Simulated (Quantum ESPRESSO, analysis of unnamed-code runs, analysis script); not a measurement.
# MgAl2C2 (P-3m1):Mg_Al, transition levels from a 90-atom cell (Quantum ESPRESSO)

At which Fermi levels does Mg_Al in MgAl2C2 (P-3m1) change its charge? Model: a cell of 90 host atoms with 1 Al taken out and 1 Mg put in.

Program: Quantum ESPRESSO 7.5. Level of theory: Quantum ESPRESSO plane-wave DFT, PBEsol, GBRV 1.5 PBEsol potentials. Results are calculated unless marked as measured.

## Step 1: Set-up

The cell holds 90 atoms: 19 Mg, 35 Al and 36 C. Its edges and angles: a = 10.124 Å, b = 10.124 Å, c = 11.545 Å, α = 90.0°, β = 90.0°, γ = 120.0°. It derives from MgAl2C2 (space group P-3m1). Nearest the centre at fractional (0.444, 0.556, 0.325): Mg43 at 0.00 Å, C55 at 2.00 Å, C15 at 2.00 Å, C45 at 2.00 Å, C44 at 2.20 Å, Al52 at 2.61 Å, Al12 at 2.61 Å, Al42 at 2.61 Å.

Structure file:

```xyz
90
Lattice="10.1243 0.0000 0.0000 -5.0622 8.7679 0.0000 0.0000 0.0000 11.5447" Properties=species:S:1:pos:R:3 pbc="T T T"
Mg    0.0000    0.0000    0.0000
Al    1.6874    0.9742    2.0199
Al    0.0000    1.9484    3.7524
C     0.0000    1.9484    1.5540
C     1.6874    0.9742    4.2183
Mg    0.0000    0.0000    5.7723
Al    1.6874    0.9742    7.7923
Al    0.0000    1.9484    9.5248
C     0.0000    1.9484    7.3263
C     1.6874    0.9742    9.9907
Mg   -1.6874    2.9226    0.0000
Al    0.0000    3.8968    2.0199
Al   -1.6874    4.8711    3.7524
C    -1.6874    4.8711    1.5540
C     0.0000    3.8968    4.2183
Mg   -1.6874    2.9226    5.7723
Al    0.0000    3.8968    7.7923
Al   -1.6874    4.8711    9.5248
C    -1.6874    4.8711    7.3263
C     0.0000    3.8968    9.9907
Mg   -3.3748    5.8453    0.0000
Al   -1.6874    6.8195    2.0199
Al   -3.3748    7.7937    3.7524
C    -3.3748    7.7937    1.5540
C    -1.6874    6.8195    4.2183
Mg   -3.3748    5.8453    5.7723
Al   -1.6874    6.8195    7.7923
Al   -3.3748    7.7937    9.5248
C    -3.3748    7.7937    7.3263
C    -1.6874    6.8195    9.9907
Mg    3.3748    0.0000    0.0000
Al    5.0622    0.9742    2.0199
Al    3.3748    1.9484    3.7524
C     3.3748    1.9484    1.5540
C     5.0622    0.9742    4.2183
Mg    3.3748    0.0000    5.7723
Al    5.0622    0.9742    7.7923
Al    3.3748    1.9484    9.5248
C     3.3748    1.9484    7.3263
C     5.0622    0.9742    9.9907
Mg    1.6874    2.9226    0.0000
Al    3.3748    3.8968    2.0199
Mg    1.6874    4.8711    3.7524
C     1.6874    4.8711    1.5540
C     3.3748    3.8968    4.2183
Mg    1.6874    2.9226    5.7723
Al    3.3748    3.8968    7.7923
Al    1.6874    4.8711    9.5248
C     1.6874    4.8711    7.3263
C     3.3748    3.8968    9.9907
Mg    0.0000    5.8453    0.0000
Al    1.6874    6.8195    2.0199
Al    0.0000    7.7937    3.7524
C     0.0000    7.7937    1.5540
C     1.6874    6.8195    4.2183
Mg    0.0000    5.8453    5.7723
Al    1.6874    6.8195    7.7923
Al    0.0000    7.7937    9.5248
C     0.0000    7.7937    7.3263
C     1.6874    6.8195    9.9907
Mg    6.7495    0.0000    0.0000
Al    8.4369    0.9742    2.0199
Al    6.7495    1.9484    3.7524
C     6.7495    1.9484    1.5540
C     8.4369    0.9742    4.2183
Mg    6.7495    0.0000    5.7723
Al    8.4369    0.9742    7.7923
Al    6.7495    1.9484    9.5248
C     6.7495    1.9484    7.3263
C     8.4369    0.9742    9.9907
Mg    5.0622    2.9226    0.0000
Al    6.7495    3.8968    2.0199
Al    5.0622    4.8711    3.7524
C     5.0622    4.8711    1.5540
C     6.7495    3.8968    4.2183
Mg    5.0622    2.9226    5.7723
Al    6.7495    3.8968    7.7923
Al    5.0622    4.8711    9.5248
C     5.0622    4.8711    7.3263
C     6.7495    3.8968    9.9907
Mg    3.3748    5.8453    0.0000
Al    5.0622    6.8195    2.0199
Al    3.3748    7.7937    3.7524
C     3.3748    7.7937    1.5540
C     5.0622    6.8195    4.2183
Mg    3.3748    5.8453    5.7723
Al    5.0622    6.8195    7.7923
Al    3.3748    7.7937    9.5248
C     3.3748    7.7937    7.3263
C     5.0622    6.8195    9.9907
```

Known beforehand: the electronic dielectric constant, (7.78, 7.78, 8.84) along x, y and z, and the static one, (16.48, 16.48, 31.75) along x, y and z, from a response run on this crystal (DFPT, PBEsol, ph.x of Quantum ESPRESSO) at that run's own cell.

The cell's shortest repeat is 10.1 Å.

## Step 2: Quantum ESPRESSO: the charge states

Each charge needs its own total energy at its own relaxed structure. These runs start from structures relaxed at a lower cutoff in the same cell. A uniform background keeps charged cells neutral.

Method: Quantum ESPRESSO plane-wave DFT, PBEsol, GBRV 1.5 PBEsol potentials. One state in full; the table below says how the others differ.

The input, pw.in:

```
&CONTROL
  calculation = 'relax'
  prefix = 'pwscf'
  outdir = './tmp'
  pseudo_dir = './pseudo'
  tprnfor = .true.
  disk_io = 'low'
  nstep = 70
  forc_conv_thr = 0.00097
  etot_conv_thr = 0.0001
/
&SYSTEM
  ibrav = 0
  nat = 90
  ntyp = 3
  ecutwfc = 40
  ecutrho = 324
  nbnd = 224
  occupations = 'fixed'
  tot_charge = -1
  nosym = .true.
/
&ELECTRONS
  conv_thr = 9d-08
  electron_maxstep = 100
  mixing_beta = 0.5
/
&IONS
  ion_dynamics = 'bfgs'
/
ATOMIC_SPECIES
Mg    24.3050 mg_pbesol_v1.4.uspp.F.UPF
Al    26.9815 al_pbesol_v1.uspp.F.UPF
C     12.0110 c_pbesol_v1.2.uspp.F.UPF
CELL_PARAMETERS angstrom
  10.1243074999    0.0000000000    0.0000000000
  -5.0621537499    8.7679073568    0.0000000000
   0.0000000000    0.0000000000   11.5446850188
ATOMIC_POSITIONS crystal
Mg     0.0004875533    0.0006225726    0.0005834031
Al     0.2229866690    0.1121379362    0.1751863307
Al     0.1105546373    0.2228392428    0.3258486977
[... 8 atom lines left out ...]
Al     0.2238769806    0.4453388888    0.1767875604
[... 2 atom lines left out ...]
C      0.2110947376    0.4393413595    0.3700356810
[... 26 atom lines left out ...]
Al     0.5545763360    0.4454903832    0.1766148315
Mg     0.4442338355    0.5556397330    0.3289063868
C      0.4445043658    0.5550332939    0.1262312900
C      0.5605749594    0.4396017969    0.3699047443
Mg     0.3346460958    0.3341254144    0.4982426593
[... 5 atom lines left out ...]
Al     0.5544152428    0.7755366900    0.1765331412
[... 2 atom lines left out ...]
C      0.5610421268    0.7891177282    0.3698730093
Mg     0.3342556387    0.6663696024    0.4984601346
[... 29 atom lines left out ...]
Mg     0.6657543036    0.6668836482    0.4980949556
[... 3 atom lines left out ...]
C      0.8888886978    0.7783607820    0.8659536247
K_POINTS crystal
1
0.25 0.25 0.25 1.0
```

The input, pp_potential.in:

```
&INPUTPP
  prefix = 'pwscf'
  outdir = './tmp'
  filplot = 'potential.dat'
  plot_num = 11
/
&PLOT
  nfile = 1
  filepp(1) = 'potential.dat'
  iflag = 3
  output_format = 6
  fileout = 'potential.cube'
/
```

Started as:

```bash
$ OMP_NUM_THREADS=1 mpirun -n 4 pw.x -in pw.in > pw.out
$ OMP_NUM_THREADS=1 mpirun -n 4 pp.x -in pp_potential.in > pp_potential.out
```

The log of the run:

```text
[shortened: banners, details of potentials and solvers, and blank lines are left out]
     one sub-group per band group will be used
     scalapack distributed-memory algorithm (size of sub-group:  2*  2 procs)
     bravais-lattice index     =            0
     lattice parameter (alat)  =      19.1322  a.u.
     unit-cell volume          =    6915.7609 (a.u.)^3
     number of atoms/cell      =           90
     number of atomic types    =            3
     number of electrons       =       440.00
     number of Kohn-Sham states=          224
     kinetic-energy cutoff     =      40.0000  Ry
     charge density cutoff     =     324.0000  Ry
     scf convergence threshold =      9.0E-08
     mixing beta               =       0.5000
     number of iterations used =            8  plain     mixing
     energy convergence thresh.=      1.0E-04
     force convergence thresh. =      9.7E-04
     Exchange-correlation= SLA  PW   PSX  PSC
                           (   1   4  10   8   0   0   0)
     nstep                     =           70
     crystal axes: (cart. coord. in units of alat)
               a(1) = (   1.000000   0.000000   0.000000 )
               a(2) = (  -0.500000   0.866025   0.000000 )
               a(3) = (   0.000000   0.000000   1.140294 )
     PseudoPot. # 1 for Mg read from file:
     mg_pbesol_v1.4.uspp.F.UPF
     Pseudo is Ultrasoft, Zval = 10.0
[...]
PseudoPot. # 2 for Al read from file:
     al_pbesol_v1.uspp.F.UPF
     Pseudo is Ultrasoft + core correction, Zval =  3.0
[...]
PseudoPot. # 3 for C  read from file:
     c_pbesol_v1.2.uspp.F.UPF
     Pseudo is Ultrasoft + core correction, Zval =  4.0
[...]
Forces acting on atoms (cartesian axes, Ry/au):
     atom    1 type  1   force =    -0.00008688   -0.00033875    0.00010368
[...]
Total force =     0.005820     Total SCF correction =     0.000438
[...]
number of scf cycles    =   1
     number of bfgs steps    =   0
     energy             new  =   -3023.4548433040 Ry
     new trust radius        =       0.0012070562 bohr
[...]
ATOMIC_POSITIONS (crystal)
Mg               0.0004727900        0.0006021278        0.0005881555
[...]
Self-consistent Calculation
     iteration #  1     ecut=    40.00 Ry     beta= 0.50
     total energy              =   -3023.45487042 Ry
     estimated scf accuracy    <       0.00000643 Ry
     iteration #  2     ecut=    40.00 Ry     beta= 0.50
[...]
total energy              =   -3023.45487272 Ry
     estimated scf accuracy    <       0.00000061 Ry
     iteration #  4     ecut=    40.00 Ry     beta= 0.50
[...]
k = 0.2500 0.4330 0.2192 ( 29534 PWs)   bands (ev):
   -66.3396 -66.3385 -66.3381 -66.3373 -66.3366 -66.3363 -66.3363 -66.3335
[...]
highest occupied, lowest unoccupied level (ev):     8.3217   10.5061
!    total energy              =   -3023.45487279 Ry
     estimated scf accuracy    <       0.00000007 Ry
[...]
convergence has been achieved in   4 iterations
     Forces acting on atoms (cartesian axes, Ry/au):
     atom    1 type  1   force =    -0.00010383   -0.00030014    0.00012180
[...]
Total force =     0.004452     Total SCF correction =     0.000896
[...]
bfgs converged in   2 scf cycles and   1 bfgs steps
[...]
End of BFGS Geometry Optimization
     Final energy             =   -3023.4548727921 Ry
[...]
ATOMIC_POSITIONS (crystal)
Mg               0.0004727900        0.0006021278        0.0005881555
[...]
JOB DONE.
```

Run time: 4.9 min. Hardware: 4 MPI ranks of Arm Neoverse V1, shared host; peak memory 3.4 GiB; 19 min of CPU time.

The runs, on 4 MPI ranks of Arm Neoverse V1, shared host:

```csv
charge,moment held (μB),k-points,occupations,outcome,force calls,largest force component (eV/Å),time
−1,no spin,"one point at (¼, ¼, ¼)",fixed,converged,2,0.024,4.9 min
−1,no spin,2×2×2 shifted by half a step,fixed,converged,1,0.14,12 min
0,1,"one point at (¼, ¼, ¼)",fixed,converged,4,0.023,17 min
0,1,2×2×2 shifted by half a step,fixed,converged,1,0.13,25 min
```

## Step 3: Corrections and levels

A charged cell interacts with its periodic copies and the background. The energy of a point charge, screened by the host's static dielectric constant, removes the leading part. The potential at far atoms (Gaussian weight of 0.7 Å), less the host's and less the model's, gives a shift, which enters times the charge.

The host is the defect-free supercell at the same k-points; band edges come from the unit cell, dense mesh. Chemical potentials: Al (fcc), C (diamond) and Mg (hcp), in the same program.

Quantum ESPRESSO, by state, in eV:

```csv
charge,moment (μB),"energy over the host, electrons at the valence top",point-charge term,shift at far sites,its spread,correction
−1,0,-1609.63,0.099,0.005,0.019,0.094
0,1,-1609.44,0.000,-0.014,0.027,0.000
```

Potentials at atomic sites for charge −1, some of the atoms:

```csv
atom,"distance from the model charge, at the starting site (Å)",potential less the host's (eV),point-charge model (eV)
C45,2.100,0.353,0.112
Al12,2.582,0.120,0.085
Al53,3.377,0.061,0.006
C85,3.924,0.022,-0.013
C74,4.036,0.040,-0.008
Al22,4.260,-0.011,-0.019
Al47,4.480,-0.022,0.007
C89,4.919,-0.027,-0.022
Mg11,5.396,-0.034,-0.032
Mg6,5.531,-0.045,-0.033
C20,5.661,-0.033,-0.009
C24,6.243,-0.001,-0.039
Al67,6.545,-0.035,-0.041
Al18,6.686,-0.039,-0.032
C40,7.386,-0.013,-0.044
```

Levels between the charges obtained, the lowest state of each, in eV from the valence top:

```csv
level,corrected,uncorrected
(0/−1),-0.097,-0.191
```

Chemical potentials of the elements' reference phases in the same program. Formation energies (elemental references), with the Fermi level at the valence top and at the conduction bottom (gap 1.70 eV):

```csv
charge,at valence top (eV),at conduction bottom (eV),correction included (eV)
0,2.18,2.18,0.00
−1,2.08,0.39,0.09
```

(Fermi level (eV), lowest formation energy (eV)): (0.00, 2.08), (0.15, 1.93), (0.31, 1.78), (0.46, 1.62), (0.62, 1.47), (0.77, 1.31), (0.93, 1.16), (1.08, 1.00), (1.23, 0.85), (1.39, 0.70), (1.54, 0.54), (1.70, 0.39)

## Step 4: Summary of results

```
gap of the host                                                                                             : 1.70 eV
formation energy at charge minus 1, Fermi level at the valence top, the exchanged atoms from their elements : 2.08 eV
```

With Quantum ESPRESSO, Mg_Al has no stable level inside the gap between charges −1 and 0 (the lowest state changes at (0/−1) -0.10 eV), in a gap of 1.70 eV. The largest correction, 0.094 eV at charge −1, is 0.099 eV from the point charge and -0.005 eV from the shift. Of the steps between neighbouring charges, (0/−1) (-0.10 eV) lies outside the gap. Where such a step puts a carrier into a host band, it costs more at these k-points than at the band edge (no band-filling term is applied), and its value means little; where the carrier stays bound, the too small gap or a large relaxation puts the step outside. At charge 0 the lowest empty level stands within 0.1 eV of the host's valence top or under it, so that hole isn't clearly bound. At the relaxations' single k-point the defect-free supercell missed the unit cell's energy by 0.03 eV an atom, so the energies were taken again on a 2×2×2 mesh, where forces reach 0.14 eV/Å: the structures are not quite minima there. Keep in mind: PBEsol makes the gap too small and tends to spread out bound carriers; force components of up to 0.14 eV/Å remain in a run at the final settings.

[Logs are printed without paths, hosts, clocks, repeated set-up lines and the standing remarks that a program may print on its own settings, such as how far it seeks lower states.]

[Hosts, paths, dates, database ids (printed as entryN), source tags and the programs' standing remarks are cut or masked in the printed files.]

[Where a table of states has a column of steps, it counts the stored structures, which are thinned; the runs took as many ionic steps or more.]

[For some hosts the program warned that the k-mesh of the response run may be too coarse for force constants and the static dielectric constant; such warnings are not shown here.]
